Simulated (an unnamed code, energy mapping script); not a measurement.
# NaNiO2: J from the energies of magnetic orders

How strongly do the moments of NaNiO2 couple under r²SCAN? The plan is to run several orders and fit a Heisenberg model.

Calculated with the unnamed code; r²SCAN; plane waves, collinear spin, no spin–orbit coupling.

### Step 1. Set-up

The structure is monoclinic, space group C2/m (No. 12). The conventional cell has a = 5.330 Å, b = 2.860 Å, c = 5.590 Å, α = 90.00°, β = 110.50°, γ = 90.00°. Nearest to Na lie 6 O at 2.29 to 2.34 Å. Nearest to Ni lie 6 O at 1.95 to 2.17 Å. Nearest to O lie 3 Ni at 1.95 to 2.17 Å and 3 Na at 2.29 to 2.34 Å. Farther neighbours and most contacts between anions are not listed.

As a file:

```cif
data_structure
_symmetry_space_group_name_H-M 'C2/m'
_symmetry_Int_Tables_number 12
_cell_length_a 5.3300
_cell_length_b 2.8600
_cell_length_c 5.5900
_cell_angle_alpha 90.000
_cell_angle_beta 110.500
_cell_angle_gamma 90.000
_cell_volume 79.82
loop_
_atom_site_label
_atom_site_type_symbol
_atom_site_symmetry_multiplicity
_atom_site_Wyckoff_symbol
_atom_site_fract_x
_atom_site_fract_y
_atom_site_fract_z
_atom_site_occupancy
Na1 Na 2 d 0.00000 0.50000 0.50000 1
Ni1 Ni 2 a 0.00000 0.00000 0.00000 1
O1 O 4 i 0.27800 0.00000 0.79500 1
```

The meta-GGA has less self-interaction than a GGA and tends to give larger moments than a GGA does.

### Step 2. Run 1 (parallel; cell A, 8 atoms)

The parallel order is the zero of energy for this cell and mesh.

The input, input.yaml:

```yaml
crystal:
  lattice:
    - [2.665, -1.43, 0.0]
    - [-2.665, -4.29, 0.0]
    - [-0.707340739, 1.43, -5.235997538]
  atoms:
    - { symbol: Na, position: [0.25, 0.75, 0.5] }
    - { symbol: Na, position: [0.75, 0.25, 0.5] }
    - { symbol: Ni, position: [0.0, 0.0, 0.0], spin: 2.0 }
    - { symbol: Ni, position: [0.5, 0.5, 0.0], spin: 2.0 }
    - { symbol: O, position: [0.622, 0.861, 0.205] }
    - { symbol: O, position: [0.122, 0.361, 0.205] }
    - { symbol: O, position: [0.878, 0.639, 0.795] }
    - { symbol: O, position: [0.378, 0.139, 0.795] }
magnetization:
  spin_polarized: true
kpoints:
  mp_grid: { grid: [12, 7, 7] }
hamiltonian:
  xc: r2scan
scf:
  occupations: { method: fermi_dirac, width: 0.05 }
output:
  eigenvalues: true
```

Run with:

```sh
$ dft run input.yaml --threads 4 --pin off --max-ram 8192MiB --backend cpu --events-out ev --progress --plain --runs-dir out
```

Numbers of over 12 decimals in the logs are rounded to 6 here.

Log:

```text
Engine: dft, aarch64-unknown-linux-gnu
Pseudopotentials: kind: paw
Pseudopotential: Na, paw, valence charge 9, recommended cutoff 500 eV (meta_gga), Na.paw
Pseudopotential: Ni, paw, valence charge 18, recommended cutoff 500 eV (meta_gga), Ni.paw
Pseudopotential: O, paw, valence charge 6, recommended cutoff 500 eV (meta_gga), O.paw
Functional definition: r2SCAN
  parameter k0 = 0.174
  parameter k1 = 0.065
  parameter a1 = 4.9479
  exchange = r2scan_x(k0 = k0, k1 = k1, a1 = a1)
  correlation = r2scan_c
Crystal: 8 atoms, lattice volume = 79.816 Å³
Basis set: ecut = 500 eV, 2033 PW (Γ), exchange–correlation on 96×160×160 points (64 copies of the dense FFT grid, shifted against one another)
Bands: 50, of which v1, the nominal top of the filled ones, is band 39 counted from 1 (38 counted from 0)
Symmetry: 4 space group operations
Space group: C2/m (ITA 12), of the structure as read, at distance tolerance 4.3e-5 Å
Magnetic group: BNS 12.58 (UNI 65), of the structure as read, at distance tolerance 4.3e-5 Å
k-points: 295 of 588
Non-local potential: Na, projectors of the file, l = 0: 3, l = 1: 2, l = 2: 1
Non-local potential: Ni, projectors of the file, l = 0: 3, l = 1: 2, l = 2: 3, l = 3: 1
Non-local potential: O, projectors of the file, l = 0: 2, l = 1: 2, l = 2: 1
PAW form: soft (Blöchl's): semilocal exchange-correlation on the pseudo side does not see the compensation charge
PAW frozen core: Na, regenerated for the run's functional (the file was generated under x = pbe(κ = 0.804, μ = 0.219515), c = pbe(β = 0.066725))
PAW frozen core: Ni, regenerated for the run's functional (the file was generated under x = pbe(κ = 0.804, μ = 0.219515), c = pbe(β = 0.066725))
PAW frozen core: O, regenerated for the run's functional (the file was generated under x = pbe(κ = 0.804, μ = 0.219515), c = pbe(β = 0.066725))
PAW one-centre angular grid: Na, 302 points (default); XC on 339 of its mesh's 2595 points in the sphere
PAW one-centre angular grid: Ni, 590 points (default); XC on 160 Gauss nodes
PAW one-centre angular grid: O, 302 points (default); XC on 160 Gauss nodes
Initial density: superposition of atomic densities (chi_scale 0.1, normalization cell, long waves kept (reshape's long-wave potential 0.10 eV rms))
Starting moments: Σ|m| = 4 μB on 2 of 8 sites
Initial wavefunctions: pseudopotential atomic-orbital guess
Functional: x = r2scan, c = r2scan; τ floored in thin density (d = 2e-4 eV/Å³)
SCF iter   1: F=—  HF=-16940.757332 eV  |F-HF|=—  |Δ(HF+E_count)|=         —  Δρ=1.05e-1 (↑5.48e-2 ↓1.05e-1)  dr2=1.08e1  dr2_τ=3.39e-2  dr2_m=9.40e-1  M=3.318 μB ∫|m|=3.343 μB  β_m=1.00  ethr=3.10e-3  ⟨swp⟩=5.7  Hψ=100346  notcnv=0  defer=83
Mixer restart at iter 1: flushing history
preconditioner: auto → Kerker (q_TF=auto, 2.718 Å⁻¹)  [metal: Δε(μ)=0.000 eV  Ē_g=18.100 eV  σ=0.050 eV  W_gap=0.00  n_scr=30 (ndim 8)  ℏωp=31.7 eV  f_vac=0.000  D(μ)=10.15/eV (n_scr^D=154)]
spin=Collinear: Kerker preconditioning applied to the charge; magnetization (m = ρ↑ − ρ↓) channel mixes plain (no charge-response kernel on spin).
SCF iter   2: F=—  HF=-16941.162931 eV  |F-HF|=—  |Δ(HF+E_count)|=   4.06e-1  Δρ=3.90e-2 (↑3.78e-2 ↓3.90e-2)  dr2=2.72e0  dr2_τ=4.32e-2  dr2_m=3.94e-2  M=3.190 μB ∫|m|=3.352 μB  β_m=1.00  ethr=3.10e-3  ⟨swp⟩=2.9  Hψ=63719  notcnv=0  defer=1980  κ⁻¹=1.0e0(r=1)
SCF iter   3: F=—  HF=-16941.706274 eV  |F-HF|=—  |Δ(HF+E_count)|=   5.43e-1  Δρ=3.24e-2 (↑2.75e-2 ↓3.24e-2)  dr2=1.35e0  dr2_τ=1.65e-2  dr2_m=1.61e-1  M=2.605 μB ∫|m|=2.999 μB  β_m=1.00  ethr=3.10e-3  ⟨swp⟩=2.0  Hψ=36349  notcnv=0  defer=2228  κ⁻¹=8.4e-2(r=2)
SCF iter   4: F=—  HF=-16942.090296 eV  |F-HF|=—  |Δ(HF+E_count)|=   3.84e-1  Δρ=1.98e-2 (↑1.90e-2 ↓1.98e-2)  dr2=6.09e-1  dr2_τ=6.39e-3  dr2_m=6.50e-2  M=2.054 μB ∫|m|=2.681 μB  β_m=1.00  ethr=1.73e-3  ⟨swp⟩=2.4  Hψ=40691  notcnv=0  defer=2950  κ⁻¹=1.9e-2(r=3)
SCF iter   5: F=—  HF=-16942.360124 eV  |F-HF|=—  |Δ(HF+E_count)|=   2.70e-1  Δρ=2.29e-2 (↑1.61e-2 ↓2.29e-2)  dr2=2.15e-1  dr2_τ=7.17e-3  dr2_m=2.33e-1  M=2.000 μB ∫|m|=2.448 μB  β_m=1.00  ethr=7.81e-4  ⟨swp⟩=2.7  Hψ=58174  notcnv=0  defer=2954  κ⁻¹=2.7e-3(r=4)
SCF iter   6: F=—  HF=-16942.655254 eV  |F-HF|=—  |Δ(HF+E_count)|=         —  Δρ=1.16e-2 (↑7.99e-3 ↓1.16e-2)  dr2=1.43e-1  dr2_τ=2.38e-3  dr2_m=3.94e-2  M=2.000 μB ∫|m|=2.409 μB  β_m=1.00  ethr=2.76e-4  ⟨swp⟩=2.0  Hψ=56635  notcnv=0  defer=2952
Mixer restart at iter 6: flushing history
SCF iter   7: F=—  HF=-16942.774396 eV  |F-HF|=—  |Δ(HF+E_count)|=   1.19e-1  Δρ=5.55e-3 (↑5.55e-3 ↓4.19e-3)  dr2=8.86e-2  dr2_τ=6.84e-4  dr2_m=2.47e-3  M=2.000 μB ∫|m|=2.367 μB  β_m=1.00  ethr=1.83e-4  ⟨swp⟩=2.0  Hψ=56759  notcnv=0  defer=2953  κ⁻¹=1.0e0(r=1)
SCF iter   8: F=—  HF=-16942.785975 eV  |F-HF|=—  |Δ(HF+E_count)|=   1.16e-2  Δρ=3.44e-3 (↑3.44e-3 ↓2.95e-3)  dr2=5.72e-2  dr2_τ=2.66e-4  dr2_m=5.76e-4  M=2.000 μB ∫|m|=2.337 μB  β_m=1.00  ethr=1.14e-4  ⟨swp⟩=1.8  Hψ=32025  notcnv=0  defer=2884  κ⁻¹=9.5e-2(r=2)
[...]
SCF iter  11: F=—  HF=-16942.801363 eV  |F-HF|=—  |Δ(HF+E_count)|=   2.59e-4  Δρ=7.37e-4 (↑7.37e-4 ↓5.71e-4)  dr2=1.05e-3  dr2_τ=1.47e-5  dr2_m=1.38e-5  M=2.000 μB ∫|m|=2.244 μB  β_m=1.00  ethr=6.59e-6  ⟨swp⟩=2.0  Hψ=47151  notcnv=0  defer=2875  κ⁻¹=9.4e-4(r=5)
SCF iter  12: F=—  HF=-16942.801002 eV  |F-HF|=—  |Δ(HF+E_count)|=   3.61e-4  Δρ=5.11e-4 (↑2.50e-4 ↓5.11e-4)  dr2=1.80e-4  dr2_τ=4.49e-6  dr2_m=2.74e-5  M=2.000 μB ∫|m|=2.243 μB  β_m=1.00  ethr=1.34e-6  ⟨swp⟩=2.1  Hψ=42684  notcnv=0  defer=2859  κ⁻¹=3.7e-4(r=6)
SCF iter  13: F=—  HF=-16942.801131 eV  |F-HF|=—  |Δ(HF+E_count)|=   1.29e-4  Δρ=2.72e-4 (↑2.08e-4 ↓2.72e-4)  dr2=6.28e-5  dr2_τ=1.61e-6  dr2_m=7.44e-6  M=2.000 μB ∫|m|=2.243 μB  β_m=1.00  ethr=2.31e-7  ⟨swp⟩=2.0  Hψ=48927  notcnv=0  defer=2842  κ⁻¹=1.8e-4(r=7)
SCF iter  14: F=—  HF=-16942.801373 eV  |F-HF|=—  |Δ(HF+E_count)|=   2.42e-4  Δρ=2.08e-4 (↑1.14e-4 ↓2.08e-4)  dr2=5.23e-5  dr2_τ=3.63e-7  dr2_m=2.76e-6  M=2.000 μB ∫|m|=2.246 μB  β_m=1.00  ethr=8.05e-8  ⟨swp⟩=2.0  Hψ=51974  notcnv=0  defer=2839  κ⁻¹=3.8e-5(r=8)
SCF iter  15: F=—  HF=-16942.801458 eV  |F-HF|=—  |Δ(HF+E_count)|=   8.54e-5  Δρ=8.81e-5 (↑8.36e-5 ↓8.81e-5)  dr2=1.23e-5  dr2_τ=1.24e-7  dr2_m=1.16e-6  M=2.000 μB ∫|m|=2.248 μB  β_m=1.00  ethr=6.71e-8  ⟨swp⟩=2.0  Hψ=46656  notcnv=0  defer=2834  κ⁻¹=2.8e-5(r=8)
SCF iter  16: F=—  HF=-16942.801493 eV  |F-HF|=—  |Δ(HF+E_count)|=   3.45e-5  Δρ=6.13e-5 (↑6.13e-5 ↓4.49e-5)  dr2=4.09e-6  dr2_τ=3.42e-8  dr2_m=1.72e-7  M=2.000 μB ∫|m|=2.249 μB  β_m=1.00  ethr=1.58e-8  ⟨swp⟩=2.0  Hψ=49620  notcnv=0  defer=2829  κ⁻¹=1.9e-5(r=8)
SCF iter  17: F=—  HF=-16942.801504 eV  |F-HF|=—  |Δ(HF+E_count)|=   1.14e-5  Δρ=2.11e-5 (↑2.11e-5 ↓1.85e-5)  dr2=3.93e-7  dr2_τ=1.04e-8  dr2_m=1.37e-8  M=2.000 μB ∫|m|=2.250 μB  β_m=1.00  ethr=5.25e-9  ⟨swp⟩=2.0  Hψ=52598  notcnv=0  defer=2827  κ⁻¹=2.2e-5(r=8)
SCF iter  18: F=—  HF=-16942.801505 eV  |F-HF|=—  |Δ(HF+E_count)|=   1.05e-6  Δρ=1.29e-5 (↑1.14e-5 ↓1.29e-5)  dr2=1.28e-7  dr2_τ=3.30e-9  dr2_m=1.62e-9  M=2.000 μB ∫|m|=2.251 μB  β_m=1.00  ethr=5.03e-10  ⟨swp⟩=2.0  Hψ=52516  notcnv=0  defer=2827  κ⁻¹=8.0e-6(r=8)
SCF iter  19: F=—  HF=-16942.801506 eV  |F-HF|=—  |Δ(HF+E_count)|=   3.56e-7  Δρ=4.21e-6 (↑3.19e-6 ↓4.21e-6)  dr2=1.31e-8  dr2_τ=2.88e-10  dr2_m=9.40e-10  M=2.000 μB ∫|m|=2.251 μB  β_m=1.00  ethr=1.64e-10  ⟨swp⟩=2.0  Hψ=52488  notcnv=0  defer=2827  κ⁻¹=3.2e-6(r=8)
SCF iter  20: F=-16942.801506 eV  HF=-16942.801506 eV  |F-HF|=1.47e-8  |Δ(HF+E_count)|=   2.71e-8  Δρ=2.83e-6 (↑2.48e-6 ↓2.83e-6)  dr2=1.13e-8  dr2_τ=1.04e-10  dr2_m=8.98e-11  M=2.000 μB ∫|m|=2.251 μB  ethr=1.68e-11  ⟨swp⟩=8.6  Hψ=120916  notcnv=0
SCF 1 converged in 20 iterations: F = -16942.801506 eV  dr2 = 1.13e-8
  greatest PAW one-centre occupation: 1.002 electrons in one spin orbital (limit 2), on the Ni atom at site 3 (counted from 0), in its partial waves of l = 1
this state was not tested for a lower state beside it, because the mixer in use, unlike msr1, does not test its closes by its own steps (another_mixer; see scf.mixing.algorithm and scf.lower_state_search)
SCF converged after 20 iterations
Magnetization: 2.0000 μB (40.0000 up, 38.0000 down)
Absolute magnetization: 2.2625 μB (∫|ρ↑−ρ↓|, with the PAW one-centre terms)
Spin contamination: 0.0637 ħ² per cell (⟨S²⟩ above its minimum at these occupations)
Per-site moments (μB) at R_I (Å): [(0.00213927, 0.945011), (0.00213927, 0.945011), (0.878580, 0.805007), (0.878580, 0.805007), (0.045437, 0.805007), (0.045437, 0.805007), (0.045437, 0.805007), (0.045437, 0.805007)]
Free energy (F): -16942.801506 eV
Harris-Foulkes:  -16942.801506 eV  (|F-HF|=1.47e-8)
Internal energy: -16942.798302 eV  (E = F + TS)
E sigma→0 (E₀):  -16942.799904 eV
Entropy (-TS):   -0.003204 eV (-0.401 meV/atom)
Fermi energy:    9.159834 eV
--- Per-component energies (eV) ---
  E_band       = -1280.622015
  E_kinetic    = 1494.406602
  E_local      = -12402.207573  (includes V_loc(G=0)·N_el)
  E_nonlocal   = 1697.888390
  E_hartree    = 4995.045764
  E_xc         = -523.127205
  E_vxc        = -762.854143  (∫ρ·V_xc dr)
  E_paw        = -4452.386678  (= ΣΔE_a)
  E_vpaw       = -1350.789729  (= ΣTr[D̂ρ^β])
  E_aug_tail   = 0.005053  (compensation charges beyond the density's cutoff)
  E_vtau       = 52.828568  (kinetic-family band-sum trace: ∫τ·v_τ [+ j·A + Jᵃ·Aᵃ] dr)
  E_ewald      = -7751.642217
  E_core_change = -0.780435  (= ΣΔE_core)
  E_smearing   = -0.003204  (= −TS)
  E_closure    = 0.000000  (closes the sum)
  Σ components = -16942.801506   (vs F -16942.801506, Δ=0.00e0)
--- Band table (eV; the first three rows and the last of 590) ---
  k-point 0 ↑: bands = [... 35 lower, 7.2907, 7.3595, 7.3846, 8.8272, 9.0887, 9.6626, 10.0952, 13.6188, ... 7 higher]
  k-point 1 ↑: bands = [... 35 lower, 7.3461, 7.3686, 7.3950, 8.8445, 9.1027, 9.6804, 10.1066, 13.8740, ... 7 higher]
  k-point 2 ↑: bands = [... 35 lower, 7.3161, 7.3340, 7.4499, 8.8826, 9.1325, 9.7239, 10.1320, 14.5373, ... 7 higher]
  k-point 294 ↓: bands = [... 35 lower, 7.5313, 7.8083, 7.8429, 10.7991, 10.9517, 11.0304, 11.1202, 17.6602, ... 7 higher]
```

Wall time 2.6 min (4 threads of Arm Neoverse V1, shared host); peak memory 2 GiB.

Spin moment in the sphere by atom:

```
atom  spin moment in the sphere (μB)
 Na1                           0.002
 Na2                           0.002
 Ni3                           0.879
 Ni4                           0.879
  O5                           0.045
  O6                           0.045
  O7                           0.045
  O8                           0.045
```

The run ends ferromagnetic.

### Step 3. Compensated +− start in cell A (8 atoms)

This order reverses 2 of the 2 neighbours at 2.86 Å, 2 of the 4 neighbours at 3.02 Å and 2 of the 4 neighbours at 5.47 Å, counted for an average magnetic atom.

Edit input.yaml of step 2 so:

```diff
@@ -9,3 +9,3 @@
     - { symbol: Ni, position: [0.0, 0.0, 0.0], spin: 2.0 }
-    - { symbol: Ni, position: [0.5, 0.5, 0.0], spin: 2.0 }
+    - { symbol: Ni, position: [0.5, 0.5, 0.0], spin: -2.0 }
     - { symbol: O, position: [0.622, 0.861, 0.205] }
```

Log:

```text
[...]
Crystal: 8 atoms, lattice volume = 79.816 Å³
Basis set: ecut = 500 eV, 2033 PW (Γ), exchange–correlation on 96×160×160 points (64 copies of the dense FFT grid, shifted against one another)
Bands: 50, of which v1, the nominal top of the filled ones, is band 39 counted from 1 (38 counted from 0)
Symmetry: 2 space group operations
[...]
k-points: 295 of 588
[...]
Starting moments: Σ|m| = 4 μB on 2 of 8 sites
Starting magnetic order: antiferromagnet; a translation exchanges its spin sublattices: spin-degenerate at every k-point
[...]
SCF iter   1: F=—  HF=-16940.764279 eV  |F-HF|=—  |Δ(HF+E_count)|=         —  Δρ=8.40e-2 (↑8.40e-2 ↓8.40e-2)  dr2=1.09e1  dr2_τ=2.97e-2  dr2_m=9.29e-1  M=0.000 μB ∫|m|=3.036 μB  β_m=0.30  ethr=3.10e-3  ⟨swp⟩=5.7  Hψ=50170  notcnv=0  defer=43
[...]
SCF iter  20: F=-16942.793617 eV  HF=-16942.793617 eV  |F-HF|=9.74e-9  |Δ(HF+E_count)|=   3.19e-8  Δρ=3.44e-6 (↑3.44e-6 ↓3.44e-6)  dr2=2.20e-8  dr2_τ=8.50e-11  dr2_m=7.37e-10  M=0.000 μB ∫|m|=2.352 μB  ethr=9.51e-11  ⟨swp⟩=8.9  Hψ=52818  notcnv=0
SCF 1 converged in 20 iterations: F = -16942.793617 eV  dr2 = 2.20e-8
[...]
SCF converged after 20 iterations
Magnetization: 0.0000 μB (39.0000 up, 39.0000 down)
Absolute magnetization: 2.3544 μB (∫|ρ↑−ρ↓|, with the PAW one-centre terms)
[...]
Per-site moments (μB) at R_I (Å): [(-4.1052496188195204e-17, 0.945011), (4.0464479867036055e-17, 0.945011), (0.876982, 0.805007), (-0.876982, 0.805007), (0.099065, 0.805007), (-0.099065, 0.805007), (-0.099065, 0.805007), (0.099065, 0.805007)]
Free energy (F): -16942.793617 eV
[...]
Internal energy: -16942.791248 eV  (E = F + TS)
E sigma→0 (E₀):  -16942.792433 eV
Entropy (-TS):   -0.002369 eV (-0.296 meV/atom)
Fermi energy:    9.172683 eV
[...]
--- Band table (eV; the first three rows and the last of 590) ---
  k-point 0 ↑: bands = [... 35 lower, 7.5579, 7.6406, 7.6778, 9.0125, 9.8442, 10.9072, 11.0998, 13.7050, ... 7 higher]
  k-point 1 ↑: bands = [... 35 lower, 7.5166, 7.6527, 7.7235, 9.0272, 9.8640, 10.9220, 11.1082, 13.9590, ... 7 higher]
  k-point 2 ↑: bands = [... 35 lower, 7.4746, 7.6321, 7.7725, 9.0591, 9.9096, 10.9556, 11.1257, 14.6207, ... 7 higher]
  k-point 294 ↓: bands = [... 35 lower, 7.1400, 7.5796, 7.7403, 8.7907, 9.8813, 10.9144, 11.0373, 17.6179, ... 7 higher]
```

It took 85 s on 4 threads; peak memory 1.9 GiB; 5.5 min of CPU time.

Spin moment in the sphere by atom:

```
atom  spin moment in the sphere (μB)
 Na1                           0.000
 Na2                           0.000
 Ni3                           0.877
 Ni4                          -0.877
  O5                           0.099
  O6                          -0.099
  O7                          -0.099
  O8                           0.099
```

The run ends antiferromagnetic, 3.74 meV a magnetic atom above the parallel order of its cell (energies taken at zero occupation width, not the printed F).

### Step 4. Run 3 (parallel; cell B, 8 atoms)

A new cell needs its own zero of energy.

This run holds the same structure in another cell (a 3.024 → 2.860 Å, b 5.050 → 5.330 Å, c 5.474 → 5.590 Å, α 98.8 → 110.5°, β 103.7 → 90.0°, γ 93.6 → 90.0°).

input.yaml, the sections that differ from step 3:

```yaml
crystal:
  lattice:
    - [0.0, -2.86, 0.0]
    - [5.33, 0.0, 0.0]
    - [-1.957659261, 0.0, 5.235997538]
  atoms:
    - { symbol: Na, position: [0.0, 0.5, 0.5] }
    - { symbol: Na, position: [0.5, 0.0, 0.5] }
    - { symbol: Ni, position: [0.0, 0.0, 0.0], spin: 2.0 }
    - { symbol: Ni, position: [0.5, 0.5, 0.0], spin: 2.0 }
    - { symbol: O, position: [0.0, 0.278, 0.795] }
    - { symbol: O, position: [0.5, 0.778, 0.795] }
    - { symbol: O, position: [0.0, 0.722, 0.205] }
    - { symbol: O, position: [0.5, 0.222, 0.205] }
kpoints:
  mp_grid: { grid: [13, 7, 7] }
# magnetization, hamiltonian, scf, output: as in step 3
```

Log:

```text
[...]
Crystal: 8 atoms, lattice volume = 79.816 Å³
Basis set: ecut = 500 eV, 2029 PW (Γ), exchange–correlation on 96×160×180 points (64 copies of the dense FFT grid, shifted against one another)
Bands: 50, of which v1, the nominal top of the filled ones, is band 39 counted from 1 (38 counted from 0)
Symmetry: 8 space group operations
[...]
k-points: 175 of 637
[...]
k-point 0 ↑: bands = [... 35 lower, 7.2906, 7.3595, 7.3847, 8.7617, 9.0888, 10.0556, 10.0950, 13.6188, ... 7 higher]
  k-point 1 ↑: bands = [... 35 lower, 7.3460, 7.3687, 7.3950, 8.7144, 9.1028, 10.0532, 10.1064, 13.8740, ... 7 higher]
  k-point 2 ↑: bands = [... 35 lower, 7.3161, 7.3341, 7.4498, 8.6105, 9.1326, 10.0476, 10.1318, 14.5373, ... 7 higher]
  k-point 174 ↓: bands = [... 35 lower, 7.5397, 7.8395, 7.8674, 10.7106, 10.7315, 11.0853, 11.1067, 18.1750, ... 7 higher]
[key lines of the parts left out:]
SCF converged after 20 iterations
Magnetization: 2.0000 μB (40.0000 up, 38.0000 down)
Free energy (F): -16942.801526 eV
Fermi energy:    9.160690 eV
```

The job ended after 92 s (4 threads; peak memory 1.5 GiB; 5.7 min of CPU time).

The run ends ferromagnetic. For each magnetic atom its energy differs from the parallel run of the first cell by -0.01 meV, an error that one common reference would have brought in.

### Step 5. Run 4 (compensated +−; cell B, 8 atoms)

This order reverses 0 of the 2 neighbours at 2.86 Å, 4 of the 4 neighbours at 3.02 Å and 4 of the 4 neighbours at 5.47 Å, counted for an average magnetic atom.

Edit input.yaml of step 4 so:

```diff
@@ -9,3 +9,3 @@
     - { symbol: Ni, position: [0.0, 0.0, 0.0], spin: 2.0 }
-    - { symbol: Ni, position: [0.5, 0.5, 0.0], spin: 2.0 }
+    - { symbol: Ni, position: [0.5, 0.5, 0.0], spin: -2.0 }
     - { symbol: O, position: [0.0, 0.278, 0.795] }
```

Log:

```text
[...]
Crystal: 8 atoms, lattice volume = 79.816 Å³
Basis set: ecut = 500 eV, 2029 PW (Γ), exchange–correlation on 96×160×180 points (64 copies of the dense FFT grid, shifted against one another)
Bands: 50, of which v1, the nominal top of the filled ones, is band 39 counted from 1 (38 counted from 0)
Symmetry: 4 space group operations
[...]
k-points: 175 of 637
[...]
k-point 0 ↑: bands = [... 35 lower, 7.5290, 7.5434, 7.5767, 8.9568, 10.1434, 11.0419, 11.0839, 13.7068, ... 7 higher]
  k-point 1 ↑: bands = [... 35 lower, 7.4965, 7.5545, 7.6413, 8.9403, 10.1478, 11.0458, 11.0788, 13.9609, ... 7 higher]
  k-point 2 ↑: bands = [... 35 lower, 7.4595, 7.5575, 7.6912, 8.9032, 10.1572, 11.0546, 11.0682, 14.6229, ... 7 higher]
  k-point 174 ↓: bands = [... 35 lower, 7.4643, 7.5192, 7.6130, 8.8870, 9.6907, 10.7437, 11.0932, 18.1230, ... 7 higher]
[key lines of the parts left out:]
SCF converged after 20 iterations
Magnetization: 0.0000 μB (39.0000 up, 39.0000 down)
Free energy (F): -16942.798955 eV
Fermi energy:    9.128532 eV
```

Wall time 53 s (4 threads); peak memory 1.4 GiB.

The run ends antiferromagnetic, 0.86 meV a magnetic atom above the parallel order of its cell.

(Part 1 of 2 ends here.)

[Logs and program files are shortened in this print: banners, set-up blocks, solver, clock and traceback lines can be left out without a mark of their own.]

[Logs are printed without paths, hosts, clocks, repeated set-up lines and the standing remarks that a program may print on its own settings, such as how far it seeks lower states.]

[Hosts, paths, dates, database ids (printed as entryN), source tags and the programs' standing remarks are cut or masked in the printed files.]

[Where a cell is said to come from a database of computed structures, the database is the Materials Project.]
